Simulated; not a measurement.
Computed results, one entry a study.

```cif
data_copto2
_symmetry_space_group_name_H-M 'R-3m:H'
_symmetry_Int_Tables_number 166
_cell_length_a 2.8533
_cell_length_b 2.8533
_cell_length_c 17.9166
_cell_angle_alpha 90.000
_cell_angle_beta 90.000
_cell_angle_gamma 120.000
_cell_volume 126.32
loop_
_atom_site_label
_atom_site_type_symbol
_atom_site_symmetry_multiplicity
_atom_site_Wyckoff_symbol
_atom_site_fract_x
_atom_site_fract_y
_atom_site_fract_z
_atom_site_occupancy
Co1 Co 3 b 0.66667 0.33333 0.83333 1
Pt1 Pt 3 a 0.00000 0.00000 0.00000 1
O1 O 6 c 0.00000 0.00000 0.88763 1
_calc_subject 'Tc of CoPtO2 (R-3m) from its phonons'
_calc_method 'DFT PBE, scalar-relativistic, plane waves, PAW'
_calc_program 'unnamed code'
_calc_settings_of_one_run 'cutoff 420 eV, 9×9×9 k-mesh, Methfessel-Paxton occupations, smearing width 0.2 eV, 18×18×18 scattering mesh, 3×3×3 q-mesh'
_calc_cost '6 runs, 47 min in all on 4 threads of Arm Neoverse V2, shared host (the runs of this entry)'
_calc_notes 'This run has no spin polarisation although its electron count is odd. The resistivity is not converged: the component that moves most changes by 80 % between the two finest meshes at 300 K. No spin–orbit coupling, which matters for Pt. By the run’s own test λ is not converged in the fine mesh: it moves by 31 % between the two finest. The run’s transport test calls it not converged in the mesh; ρ(300 K) moves by 80 % in the component that moves most. These meshes are coarse. μ* is a typed number, phonons are harmonic, and spin fluctuations are left out; with λ this near or under μ*(1 + 0.62 λ), the formulas give Tc only to its order of magnitude, or none.'
_calc_meshes 'q 3×3×3, k 9×9×9, scattering 18×18×18'
_calc_coupling_constant_lambda '0.0632'
_calc_log_mean_phonon_energy_omega_log '16.1 meV'
```

[Logs are printed without paths, hosts, clocks, repeated set-up lines and the standing remarks that a program may print on its own settings, such as how far it seeks lower states.]

[Hosts, paths, dates, database ids (printed as entryN), source tags and the programs' standing remarks are cut or masked in the printed files.]
